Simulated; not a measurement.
# How well the gap of AlBO3 (R-3c) can be computed, part 2 of 2

Wanted: the gap of AlBO3 (R-3c) by functionals, hybrids and G0W0, carried to the basis limit, with what remains uncertain.

Density functionals, hybrids, G0W0, plane waves, PAW. Known limits of the many-body steps: not at the basis limit.

So far. Step 10 (G0W0, 4×4×4 mesh, 329 empty bands, screening to 150 eV): Against the run with 4×4×4 mesh, 116 empty bands, screening to 75 eV, the gap moves by +0.11 eV.

In doubt: masses and optical values from hybrid runs of this build are listed as unsure (step 11), which bears on the screening that GW takes from such a start.

### Step 11. G0W0@HSE06, 4×4×4 mesh, 329 empty bands, screening to 150 eV

One-shot GW remembers its start. Another functional's orbitals and levels show by how much.

This step: G0W0 on HSE06, plane waves, PAW.

The input, input.yaml:

```yaml
crystal:
  lattice:
    - [2.2319, 1.2885880658, 4.5816666667]
    - [-2.2319, 1.2885880658, 4.5816666667]
    - [0.0, -2.5771761316, 4.5816666667]
  atoms:
    - { symbol: Al, position: [0.0, 0.0, 0.0] }
    - { symbol: Al, position: [0.5, 0.5, 0.5] }
    - { symbol: B, position: [0.25, 0.25, 0.25] }
    - { symbol: B, position: [0.75, 0.75, 0.75] }
    - { symbol: O, position: [0.94098, 0.55902, 0.25] }
    - { symbol: O, position: [0.25, 0.94098, 0.55902] }
    - { symbol: O, position: [0.55902, 0.25, 0.94098] }
    - { symbol: O, position: [0.05902, 0.44098, 0.75] }
    - { symbol: O, position: [0.75, 0.05902, 0.44098] }
    - { symbol: O, position: [0.44098, 0.75, 0.05902] }
kpoints:
  mp_grid: { grid: [4, 4, 4] }
hamiltonian:
  xc: hse06
scf:
  occupations: { method: fixed }
gw:
  n_empty_bands: 329
  ecut_chi: 150.0
  qp_bands: [v3, c3]
  qp_kpoints: band_edges
  screening: { model: contour_deformation }
```

On the command line:

```sh
> dft run input.yaml --threads 3 --pin off --max-ram 64512MiB --backend cuda --events-out ev --progress --plain --runs-dir out --devices 1 --max-vram 24GiB  # rebuilt from the run's record
```

Run time: 43 s. Hardware: 1 × NVIDIA H100 80GB HBM3 (shared by 3 runs) with 3 threads of AMD EPYC 7R13 (Zen 3), shared host; peak memory 1.8 GiB; 61 s of CPU time.

Numbers from this step:

* bands summed: 353
* RPA ε∞ on this mesh (eigenvalues): 2.546, 2.758, 2.758
* plane waves in the screening matrix: 333
* G0W0 gap on the mesh: 9.375 eV
* k of the valence top: 0, 0, 0
* k of the conduction bottom: 0.25, 0.25, 0.25
* starting gap on the mesh: 7.930 eV
* least direct G0W0 gap on the computed points: 9.600 eV

Against the run with 4×4×4 mesh, 329 empty bands, screening to 150 eV on PBE, the gap moves by +0.82 eV, while the start moved by +1.99 eV.

### Step 12. G0W0@PBE, 4×4×4 mesh, 329 empty bands, screening to 150 eV, plasmon pole

A plasmon pole stands in for the full frequency dependence of the screening; this run shows what that costs in accuracy.

This step: G0W0 on PBE, plane waves, PAW.

Changes to input.yaml since step 11:

```diff
@@ -19,3 +19,3 @@
 hamiltonian:
-  xc: hse06
+  xc: pbe
 scf:
@@ -27,2 +27,2 @@
   qp_kpoints: band_edges
-  screening: { model: contour_deformation }
+  screening: { model: godby_needs }
```

Wall time 27 s (1 × NVIDIA H100 80GB HBM3 (shared by 3 runs) with 3 threads); peak memory 2.1 GiB; 57 s of CPU time.

Numbers from this step:

```yaml
bands_summed: 353
plasmon_pole_fit_frequency: 28.93 eV
rpa_eps_infinity_on_this_mesh_eigenvalues: 2.871, 3.155, 3.155
plane_waves_in_the_screening_matrix: 333
g0w0_gap_on_the_mesh: 8.535 eV
k_of_the_valence_top: 0, 0, 0
k_of_the_conduction_bottom: 0.25, 0.25, 0.25
starting_gap_on_the_mesh: 5.941 eV
least_direct_g0w0_gap_on_the_computed_points: 8.760 eV
```

Against the run with 4×4×4 mesh, 329 empty bands, screening to 150 eV, the gap moves by −0.03 eV.

### Step 13. G0W0@LDA, 4×4×4 mesh, 329 empty bands, screening to 150 eV

This step: G0W0 on LDA, plane waves, PAW.

Changes to input.yaml since step 12:

```diff
@@ -19,3 +19,3 @@
 hamiltonian:
-  xc: pbe
+  xc: lda
 scf:
@@ -27,2 +27,2 @@
   qp_kpoints: band_edges
-  screening: { model: godby_needs }
+  screening: { model: contour_deformation }
```

The job ended after 27 s (1 × NVIDIA H100 80GB HBM3 (shared by 3 runs) with 3 threads; peak memory 1.4 GiB).

Numbers from this step:

```
bands summed                                 : 353
RPA ε∞ on this mesh (eigenvalues)            : 2.947, 3.230, 3.230
plane waves in the screening matrix          : 333
G0W0 gap on the mesh                         : 8.559 eV
k of the valence top                         : 0, 0, 0
k of the conduction bottom                   : 0.25, 0.25, 0.25
starting gap on the mesh                     : 5.722 eV
least direct G0W0 gap on the computed points : 8.781 eV
```

Against the run with 4×4×4 mesh, 329 empty bands, screening to 150 eV on HSE06, the gap moves by −0.82 eV, while the start moved by −2.21 eV.

### Step 14. The ladder

Times are wall times on 1 × NVIDIA H100 80GB HBM3 (shared by 3 runs) with 3 threads of AMD EPYC 7R13 (Zen 3), shared host, good to a factor of about two. G0W0 rows are gaps on the mesh, lowered by the amount that the mesh misses the start's edges, a rough step that assumes the same correction there.

| level | gap (eV) | least direct gap (eV) | time |
| --- | --- | --- | --- |
| PBE | 5.94 | 6.06 | 4.7 s |
| LDA | 5.72 | 5.85 | 11 s |
| r2SCAN | 6.84 | 6.94 | 7.4 s |
| HSE06 | 7.93 | 8.05 | 23 s |
| PBE0 | 8.71 | 8.83 | 40 s |
| DDH-PBE0 | 9.40 | 9.52 | 60 s |
| G0W0@PBE (116 empty bands) | 8.45 | - | 6.9 s |
| G0W0@PBE (329 empty bands) | 8.56 | - | 15 s |
| G0W0@HSE06 (329 empty bands) | 9.37 | - | 43 s |
| G0W0@PBE (329 empty bands, plasmon pole) | 8.53 | - | 27 s |
| G0W0@LDA (329 empty bands) | 8.56 | - | 27 s |

### Step 15. Adding up the best estimate

| term | eV | running total (eV) |
| --- | --- | --- |
| G0W0 on the mesh, top rung | 8.560 | 8.560 |
| to the limit, by a line in one over the bands through the two top rungs | +0.074 | 8.634 |

Changes that are not added in, each against a run with equal bands and cutoff:

| change | eV |
| --- | --- |
| start HSE06 | +0.82 |
| plasmon pole in place of full frequency | −0.03 |
| start LDA | −0.001 |

### Step 16. Summary of results

```
PBE gap                     : 5.94 eV, indirect
HSE06                       : 7.93 eV
PBE0                        : 8.71 eV
DDH-PBE0                    : 9.40 eV
G0W0, top rung on the mesh  : 8.56 eV
best estimate, G0W0@PBE     : 8.63 eV
GW settings of the top rung : 4×4×4 mesh, 329 empty bands, screening to 150 eV
known limits                : one-shot GW, static lattice; one k mesh, untested
```

The best estimate for G0W0@PBE is 8.63 eV, indirect by PBE, against 5.94 eV at the start. The limit rests on the two highest rungs, unchecked by another pair. Of the changes left open the largest, +0.82 eV, comes from starting at HSE06. Among the functionals PBE0 comes nearest: +0.08 eV from the estimate. That ranking leans on the start chosen for G0W0. The RPA ε∞ on the GW mesh averages 3.1 against 3.2 from perturbation theory, which takes a denser mesh of its own and holds the xc response as well. All runs took 4.8 min, 41 % of it in G0W0.

[Paths, hosts, dates, memory and timing lines, banners, echoed tables and standing remarks are left out of the program output.]

[Logs are printed without paths, hosts, clocks, repeated set-up lines and the standing remarks that a program may print on its own settings, such as how far it seeks lower states.]

[Runs of the session that timed out or met a known fault of the program may be left out.]

[Cells called generated may have been cut or substituted from an entry of the Crystallography Open Database or the Materials Project.]

[Hosts, paths, dates, database ids (printed as entryN), source tags and the programs' standing remarks are cut or masked in the printed files.]
